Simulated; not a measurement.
# One crystal, many levels of theory: InSe (layers cut from the bulk crystal)

Which level of theory is worth its cost for the gap of InSe (layers cut from the bulk crystal)?

Method: density functionals, hybrids and G0W0, plane waves, PAW.

## Step 1: Starting point

The cell holds 4 atoms: 2 Se and 2 In. Cell: a = 4.028 Å, b = 4.028 Å, c = 34.000 Å, α = 90.0°, β = 90.0°, γ = 120.0°. It derives from InSe. Vacuum lies along c.

The structure was relaxed with PBE-D3(BJ). At the settings of the band run the largest force is still 0.07 eV/Å. The runs that relaxed it are not among those shown. The default PAW set here is soft_2. Its files were made with PBE. The Coulomb interaction is cut off across the vacuum.

## Step 2: PBE on the 6×6×1 mesh

Levels along a band path, at the cheap level, show where the edges lie and whether the meshes to come will hold them.

This step: DFT, PBE, plane waves, PAW.

Input file input.yaml:

```yaml
crystal:
  lattice:
    - [4.0283608186, 0.0, 0.0]
    - [-2.0141804093, 3.4886628045, 0.0]
    - [0.0, 0.0, 34.0]
  atoms:
    - { symbol: Se, position: [0.3333333333, 0.6666666667, 0.4208345916] }
    - { symbol: In, position: [0.6666666667, 0.3333333333, 0.4589064024] }
    - { symbol: In, position: [0.6666666667, 0.3333333333, 0.5410935976] }
    - { symbol: Se, position: [0.3333333333, 0.6666666667, 0.5791654084] }
  periodic: [true, true, false]
kpoints:
  mp_grid: { grid: [6, 6, 1] }
  band_path:
    path:
      - [0, 0, 0]
      - [0.5, 0, 0]
      - [0.3333333333333, 0.3333333333333, 0]
      - [0, 0, 0]
    npoints: 10
hamiltonian:
  xc: pbe
scf:
  occupations: { method: fermi_dirac, width: 0.02 }
  n_extra_bands: 5
output:
  eigenvalues: true
  forces: true
  stress: true
  write_density: true
  write_potential: true
  elf: true
  volumetric_format: npy
```

Run with:

```sh
$ dft run input.yaml --threads 3 --pin off --max-ram 92160MiB --backend cuda --events-out ev --progress --plain --runs-dir out --devices 1 --max-vram 13GiB  # rebuilt from the run's record
```

Numbers of over 12 decimals in the logs are rounded to 6 here.

What it wrote:

```text
scf.n_extra_bands = 5 over 29 filled bands (N_el = 58.0): the run solves 34 bands
GPUs: using 1 of 1 available (devices: 1).
Engine: dft, x86_64-unknown-linux-gnu
Pseudopotentials: kind: paw
Pseudopotential: Se, paw, valence charge 16, recommended cutoff 420 eV (normal), Se.paw
Pseudopotential: In, paw, valence charge 13, recommended cutoff 420 eV (normal), In.paw
Functional definition: PBE
  parameter kappa = 0.804
  parameter beta = 0.066725
  exchange = pbe_x(kappa = kappa, mu = beta*pi^2/3)
  correlation = pbe_c(beta = beta)
device memory: the entry about to start is reckoned to put 6.1 GiB on a device that reports 55.6 GiB free (of which the cap on the GPU budget leaves the run 13.0 GiB)
GPU FFT provider: cuFFT
GPU libraries: cuBLAS 13.8.2, cuFFT 12.4.0, cuSOLVER 12.3.4
Crystal: 4 atoms, lattice volume = 477.822 Å³
Basis set: ecut = 420 eV, 9353 PW (Γ), exchange–correlation on 54×54×480 points (8 copies of the dense FFT grid, shifted against one another)
Bands: 34, of which v1, the nominal top of the filled ones, is band 29 counted from 1 (28 counted from 0)
Symmetry: 12 space group operations
Space group: P-6m2 (ITA 187), of the structure as read, at distance tolerance 7.8e-5 Å
k-points: 7 of 36 (time reversal used)
Non-local potential: Se, projectors of the file, l = 0: 2, l = 1: 2, l = 2: 3, l = 3: 1
Non-local potential: In, projectors of the file, l = 0: 2, l = 1: 2, l = 2: 2, l = 3: 2
PAW form: soft (Blöchl's): semilocal exchange-correlation on the pseudo side does not see the compensation charge
PAW one-centre angular grid: Se, 590 points (default); XC on 64 Gauss nodes
PAW one-centre angular grid: In, 590 points (default); XC on 64 Gauss nodes
Initial density: superposition of atomic densities (neutral atoms: chi_scale 0, normalization atom), corrected by the library's trained network
Initial wavefunctions: pseudopotential atomic-orbital guess
GPU buffer pool allocated for 174960 grid points (all kernels)
GPU transforms: local potential and band sums: pruned to the plane-wave sphere, on 27×27×225
Functional: x = pbe(κ = 0.804, μ = 0.219515), c = pbe(β = 0.066725)
SCF iter   1: F=—  HF=-22135.921143 eV  |F-HF|=—  |Δ(HF+E_count)|=         —  Δρ=1.05e-3  dr2=1.25e-2  ethr=1.77e-3  ⟨swp⟩=14.6  Hψ=1423  notcnv=0
preconditioner: auto → Resta (q_TF=auto, 1.920 Å⁻¹)  ε∞=1.6  [insulator: Δε(μ)=1.626 eV  Ē_g=13.422 eV  σ=0.020 eV  W_gap=1.00  n_scr=62 (ndim 8)  ℏωp=10.5 eV  f_vac=0.738  D(μ)=0.00/eV (n_scr^D=0)  ε∞_Penn≈1.6  vacuum switching on, ρ_ref=1.3e-2 e/Å³]
SCF iter   2: F=—  HF=-22135.921118 eV  |F-HF|=—  |Δ(HF+E_count)|=   2.47e-5  Δρ=5.07e-4  dr2=6.50e-3  ethr=2.15e-5  ⟨swp⟩=4.0  Hψ=544  notcnv=0  defer=7
SCF iter   3: F=—  HF=-22135.920167 eV  |F-HF|=—  |Δ(HF+E_count)|=   9.51e-4  Δρ=2.61e-4  dr2=3.60e-4  ethr=1.12e-5  ⟨swp⟩=2.4  Hψ=299  notcnv=0  defer=7
SCF iter   4: F=—  HF=-22135.920430 eV  |F-HF|=—  |Δ(HF+E_count)|=   2.64e-4  Δρ=9.71e-5  dr2=4.83e-5  ethr=6.20e-7  ⟨swp⟩=3.3  Hψ=473  notcnv=0  defer=7
SCF iter   5: F=—  HF=-22135.920528 eV  |F-HF|=—  |Δ(HF+E_count)|=   9.73e-5  Δρ=3.02e-5  dr2=3.82e-6  ethr=8.33e-8  ⟨swp⟩=2.7  Hψ=427  notcnv=0  defer=7
SCF iter   6: F=—  HF=-22135.920535 eV  |F-HF|=—  |Δ(HF+E_count)|=   7.50e-6  Δρ=6.19e-6  dr2=1.88e-7  ethr=6.59e-9  ⟨swp⟩=2.9  Hψ=401  notcnv=0  defer=7
SCF iter   7: F=-22135.920536 eV  HF=-22135.920535 eV  |F-HF|=1.86e-8  |Δ(HF+E_count)|=   3.74e-7  Δρ=9.77e-7  dr2=4.64e-9  ethr=1.72e-10  ⟨swp⟩=20.6  Hψ=2310  notcnv=0
SCF 1 converged in 7 iterations: F = -22135.920536 eV  dr2 = 4.64e-9
  Residual-converged pass: ⟨swp⟩=1.1  Hψ=267  notcnv=0  max |occ|·‖R‖ = 6.8e-9 eV (tolerance 1.0e-8 eV)  dr2=4.64e-9  dr2_onsite=2.50e-9  max |Δocc| = 7.2e-27
[...]
device memory: the entry about to start is reckoned to put 4.1 GiB on a device that reports 55.6 GiB free (of which the cap on the GPU budget leaves the run 13.0 GiB)
NSCF: frozen V_eff on 31 k-points
SCF converged after 7 iterations
Free energy (F): -22135.920536 eV
Harris-Foulkes:  -22135.920535 eV  (|F-HF|=1.86e-8)
Internal energy: -22135.920536 eV  (E = F + TS)
E sigma→0 (E₀):  -22135.920536 eV
Fermi energy:    -5.159350 eV
--- Per-component energies (eV) ---
  E_band       = -1634.391519
  E_kinetic    = 721.829164
  E_local      = -135854.803737  (includes V_loc(G=0)·N_el)
  E_nonlocal   = -457.053412
  E_hartree    = 67259.412292
  E_xc         = -638.185290
  E_vxc        = -393.745710  (∫ρ·V_xc dr)
  E_paw        = -12132.839107  (= ΣΔE_a)
  E_vpaw       = -169.439480  (= ΣTr[D̂ρ^β])
  E_aug_tail   = -0.001149  (compensation charges beyond the density's cutoff)
  E_ewald      = 58965.720703
  E_smearing   = -0.000000  (= −TS)
  E_closure    = -0.000000  (closes the sum)
  Σ components = -22135.920536   (vs F -22135.920536, Δ=0.00e0)
--- Forces (eV/Å), atoms counted from 1 ---
  atom   1  Se     0.00000000     0.00000000    -0.07320952
  atom   2  In     0.00000000    -0.00000000    -0.06061753
  atom   3  In     0.00000000    -0.00000000     0.06061753
  atom   4  Se     0.00000000     0.00000000     0.07320952
  max |Σ_I F_I| component: 2.78e-17 eV/Å
--- 2D stress c σ (N/m, compression-positive) ---
        1.101518       0.000000       0.000000
        0.000000       1.101518       0.000000
        0.000000       0.000000       0.000000
  P = ½ c Tr σ = 1.1015 N/m
--- Band table (eV; the first three rows and the last of 7) ---
  k-point 0: bands = [... 25 lower, -6.4381, -6.3644, -6.3644, -6.0582, -4.3650, -3.1481, -0.9145, -0.9145, ... 1 higher]
  k-point 1: bands = [... 25 lower, -7.3829, -6.7431, -6.6353, -5.9897, -3.4506, -2.4826, -1.5786 (-1.5786°), -0.7129, ... 1 higher]
  k-point 2: bands = [... 25 lower, -7.6798, -7.2543, -7.0964, -6.3291, -3.4726, -3.3492, -1.4468, -1.1607, ... 1 higher]
  k-point 6: bands = [... 25 lower, -8.7162, -7.7044, -7.2466, -7.0577, -3.4140, -2.8801, -1.9427, -0.9337, ... 1 higher]
  ° read free of the cell's end (the report's vacuum.weakly_bound_levels)
```

The job ended after 12 s (1 × NVIDIA H100 80GB HBM3 (shared by 6 runs) with 3 threads of AMD EPYC 7R13 (Zen 3), shared host; peak memory 1.1 GiB).

This step gave:

| Quantity | Value |
| --- | --- |
| filled bands | 29 |
| gap | 1.622 eV |
| valence top at | k = (0.100, 0.100, 0.000) |
| conduction bottom at | Γ |
| least direct gap | 1.693 eV |
| cell height | 34 Å |
| thickness between outer atoms | 5.383 Å |
| ionisation potential (top face) | 5.987 eV |
| electron affinity (top face) | 4.365 eV |

The gap is indirect, with the least direct gap 0.07 eV higher.

## Step 3: PBE+SOC on the 6×6×1 mesh

The many-body steps leave out spin-orbit coupling, so its effect is taken from a two-component run, with twice the bands.

This step: DFT, PBE with spin-orbit coupling, plane waves, PAW.

input.yaml: that of step 2 with these lines changed.

```diff
@@ -23,4 +23,7 @@
 scf:
-  occupations: { method: fermi_dirac, width: 0.02 }
-  n_extra_bands: 5
+  occupations: { method: fixed }
+  n_extra_bands: 10
+magnetization:
+  noncollinear: true
+  spin_orbit: true
 output:
@@ -29,5 +32 @@
   stress: true
-  write_density: true
-  write_potential: true
-  elf: true
-  volumetric_format: npy
```

What it wrote:

```text
[...]
GPUs: using 1 of 1 available (devices: 1).
[...]
non-collinear run that drives no moment, with spin-orbit: no starting moment large enough to seed its density (crystal.atoms[].spin), no starting occupations that ask for one, no magnetisation constraint and no magnetic field, so the semilocal B_xc is pinned to zero
[...]
GPU FFT provider: cuFFT
GPU libraries: cuBLAS 13.8.2, cuFFT 12.4.0, cuSOLVER 12.3.4
Crystal: 4 atoms, lattice volume = 477.822 Å³
Basis set: ecut = 420 eV, 9353 PW (Γ), exchange–correlation on 54×54×480 points (8 copies of the dense FFT grid, shifted against one another)
Bands: 68, of which v1, the nominal top of the filled ones, is band 58 counted from 1 (57 counted from 0)
Symmetry: 12 space group operations + 12 with time reversal
[...]
k-points: 7 of 36 (time reversal used)
[...]
atom   1  Se     0.00000000     0.00000000    -0.06981667
  atom   2  In     0.00000000    -0.00000000    -0.05500733
  atom   3  In     0.00000000    -0.00000000     0.05500733
  atom   4  Se     0.00000000     0.00000000     0.06981667
  max |Σ_I F_I| component: 1.62e-17 eV/Å
--- 2D stress c σ (N/m, compression-positive) ---
        1.077867       0.000000       0.000000
        0.000000       1.077867       0.000000
        0.000000       0.000000       0.000000
  P = ½ c Tr σ = 1.0779 N/m
--- Band table (eV; the first three rows and the last of 7) ---
  k-point 0: bands = [... 54 lower, -6.2195, -6.2195, -5.9907, -5.9907, -4.3566, -4.3566, -3.1553, -3.1553, ... 6 higher]
  k-point 1: bands = [... 54 lower, -6.6424, -6.6424, -5.9631, -5.9631, -3.4425, -3.4425, -2.4929, -2.4929, ... 6 higher]
  k-point 2: bands = [... 54 lower, -7.1093, -7.1093, -6.3110, -6.3110, -3.4750, -3.4750, -3.3385, -3.3385, ... 6 higher]
  k-point 6: bands = [... 54 lower, -7.2767, -7.2203, -7.1003, -7.0068, -3.4193, -3.3955, -2.9460, -2.8090, ... 6 higher]
  ° read free of the cell's end (the report's vacuum.weakly_bound_levels)
[key lines of the parts left out:]
SCF converged after 9 iterations
Magnetization: |M| = 0.0000 μB,  M = (+0.0000, +0.0000, +0.0000) μB
Free energy (F): -22140.094293 eV
Fermi energy:    -5.963052 eV
```

Wall time 11 s (1 × NVIDIA H100 80GB HBM3 (shared by 6 runs) with 3 threads); peak memory 1.8 GiB; 12 s of CPU time.

This step gave:

| Property | Result |
| --- | --- |
| filled bands | 58 |
| gap | 1.599 eV |
| valence top at | k = (0.067, 0.067, 0.000) |
| conduction bottom at | Γ |
| least direct gap | 1.634 eV |
| cell height | 34 Å |
| thickness between outer atoms | 5.383 Å |
| ionisation potential (top face) | 5.955 eV |
| electron affinity (top face) | 4.357 eV |

The gap stands −0.02 eV against PBE.

## Step 4: r2SCAN on the 6×6×1 mesh

r2SCAN sits between gradient functionals and hybrids in what it does to gaps, at little more than semilocal cost.

This step: DFT, r2SCAN, plane waves, PAW.

input.yaml, the sections that differ from step 3:

```yaml
kpoints:
  mp_grid: { grid: [6, 6, 1] }
  band_path:
    path:
      - [0.0, 0.0, 0.0]
      - [0.5, 0.0, 0.0]
      - [0.3333333333, 0.3333333333, 0.0]
      - [0.1, 0.1, 0.0]
    npoints: 1
hamiltonian:
  xc: r2scan
scf:
  occupations: { method: fixed }
  n_extra_bands: 5
# crystal, output: as in step 3
# magnetization: removed
```

What it wrote:

```text
[...]
GPUs: using 1 of 1 available (devices: 1).
[...]
GPU FFT provider: cuFFT
GPU libraries: cuBLAS 13.8.2, cuFFT 12.4.0, cuSOLVER 12.3.4
Crystal: 4 atoms, lattice volume = 477.822 Å³
Basis set: ecut = 500 eV, 12225 PW (Γ), exchange–correlation on 120×120×1000 points (64 copies of the dense FFT grid, shifted against one another)
[...]
k-point 1: bands = [... 25 lower, -7.7343, -7.0965, -6.9857, -6.2946, -3.3622, -2.3820, -1.4364 (-1.4364°), -0.6603, ... 1 higher]
  k-point 2: bands = [... 25 lower, -8.0399, -7.6209, -7.4586, -6.6526, -3.4726, -3.2737, -1.3127, -1.0298, ... 1 higher]
  k-point 6: bands = [... 25 lower, -9.1036, -8.0702, -7.6104, -7.4093, -3.4935, -2.8078, -1.9121, -0.8201, ... 1 higher]
  ° read free of the cell's end (the report's vacuum.weakly_bound_levels)
[key lines of the parts left out:]
SCF converged after 7 iterations
Free energy (F): -22182.552014 eV
Fermi energy:    -6.294572 eV
P = ½ c Tr σ = -0.2969 N/m
```

It took 7.4 s on 1 × NVIDIA H100 80GB HBM3 (shared by 6 runs) with 3 threads; peak memory 1.6 GiB; 9.1 s of CPU time.

This step gave:

```
gap                             : 2.048 eV
valence top at                  : k = (0.100, 0.100, 0.000)
conduction bottom at            : Γ
least direct gap                : 2.104 eV
ionisation potential (top face) : 6.292 eV
electron affinity (top face)    : 4.244 eV
```

The gap stands +0.43 eV against PBE.

## Step 5: HSE06 on the 6×6×1 mesh

The screened hybrid is the usual rung above semilocal functionals: a quarter of exact exchange, cut off beyond a few ångström.

This step: DFT, HSE06, plane waves, PAW.

input.yaml: that of step 4 with these lines changed.

```diff
@@ -21,3 +21,3 @@
 hamiltonian:
-  xc: r2scan
+  xc: hse06
 scf:
@@ -25,5 +25,4 @@
   n_extra_bands: 5
+  convergence: { dr2_threshold: 1.0e-10 }
 output:
   eigenvalues: true
-  forces: true
-  stress: true
```

What it wrote:

```text
[...]
GPUs: using 1 of 1 available (devices: 1).
[...]
davidson cushion auto → on  (no smearing: the cushion is to keep the highest requested band from converging to the state above it; pin scf.eigensolver.cushion to override)
[...]
GPU FFT provider: cuFFT
GPU libraries: cuBLAS 13.8.2, cuFFT 12.4.0, cuSOLVER 12.3.4
Crystal: 4 atoms, lattice volume = 477.822 Å³
Basis set: ecut = 420 eV, 9353 PW (Γ)
[...]
k-point 0: bands = [... 25 lower, -7.0673, -6.9875, -6.9875, -6.5938, -4.1337, -2.8785, -0.5698, -0.5698, ... 1 higher]
  k-point 1: bands = [... 25 lower, -8.0866, -7.3974, -7.2831, -6.5397, -3.1769, -2.2309, -1.2620, -0.3800, ... 1 higher]
  k-point 2: bands = [... 25 lower, -8.4327, -7.9553, -7.7897, -6.9042, -3.3516, -3.0569, -1.1841, -0.8718, ... 1 higher]
  k-point 6: bands = [... 25 lower, -9.5528, -8.4729, -7.9827, -7.6705, -3.3615, -2.5389, -1.7398, -0.6388, ... 1 higher]
  the weakly bound empty levels are not read free of the cell's end (exact_exchange)
[key lines of the parts left out:]
Free energy (F): -22146.944187 eV
Fermi energy:    -6.539710 eV
```

Elapsed: 45 s, on 1 × NVIDIA H100 80GB HBM3 (shared by 6 runs) with 3 threads; peak memory 1.8 GiB.

This step gave:

```yaml
gap: 2.404 eV
valence_top_at: k = (0.100, 0.100, 0.000)
conduction_bottom_at: Γ
least_direct_gap: 2.460 eV
ionisation_potential_top_face: 6.537 eV
electron_affinity_top_face: 4.134 eV
```

The gap stands +0.78 eV against PBE.

## Step 6: PBE0 on the 6×6×1 mesh

PBE0 differs from HSE06 by long-range exchange, so the pair shows what that tail is worth.

This step: DFT, PBE0, plane waves, PAW.

input.yaml: that of step 5 with these lines changed.

```diff
@@ -21,3 +21,3 @@
 hamiltonian:
-  xc: hse06
+  xc: pbe0
 scf:
@@ -25,3 +25,2 @@
   n_extra_bands: 5
-  convergence: { dr2_threshold: 1.0e-10 }
 output:
```

What it wrote:

```text
[...]
GPUs: using 1 of 1 available (devices: 1).
[...]
GPU FFT provider: cuFFT
GPU libraries: cuBLAS 13.8.2, cuFFT 12.4.0, cuSOLVER 12.3.4
Crystal: 4 atoms, lattice volume = 477.822 Å³
Basis set: ecut = 420 eV, 9353 PW (Γ)
Bands: 34, of which v1, the nominal top of the filled ones, is band 29 counted from 1 (28 counted from 0)
Symmetry: 12 space group operations
[...]
k-points: 7 of 36 (time reversal used)
[...]
k-point 0: bands = [... 25 lower, -7.4181, -7.3339, -7.3339, -6.9506, -3.8345, -2.5586, -0.2069, -0.2069, ... 1 higher]
  k-point 1: bands = [... 25 lower, -8.4608, -7.7541, -7.6356, -6.8920, -2.8491, -1.8953, -0.9102, -0.0536, ... 1 higher]
  k-point 2: bands = [... 25 lower, -8.8177, -8.3219, -8.1517, -7.2586, -3.0291, -2.7166, -0.8337, -0.5169, ... 1 higher]
  k-point 6: bands = [... 25 lower, -9.9543, -8.8631, -8.3552, -8.0329, -3.0393, -2.1833, -1.3893, -0.2775, ... 1 higher]
  the weakly bound empty levels are not read free of the cell's end (exact_exchange)
[key lines of the parts left out:]
Free energy (F): -22145.405345 eV
Fermi energy:    -6.892028 eV
```

The job ended after 31 s (1 × NVIDIA H100 80GB HBM3 (shared by 6 runs) with 3 threads; peak memory 1.8 GiB; 41 s of CPU time).

This step gave:

* gap: 3.055 eV
* valence top at: k = (0.100, 0.100, 0.000)
* conduction bottom at: Γ
* least direct gap: 3.116 eV
* ionisation potential (top face): 6.890 eV
* electron affinity (top face): 3.834 eV

The gap stands +1.43 eV against PBE.

[end of part 1 of 2]

[Paths, hosts, dates, memory and timing lines, banners, echoed tables and standing remarks are left out of the program output.]

[Logs are printed without paths, hosts, clocks, repeated set-up lines and the standing remarks that a program may print on its own settings, such as how far it seeks lower states.]

[Runs of the session that timed out or met a known fault of the program may be left out.]

[Cells called generated may have been cut or substituted from an entry of the Crystallography Open Database or the Materials Project.]

[Hosts, paths, dates, database ids (printed as entryN), source tags and the programs' standing remarks are cut or masked in the printed files.]
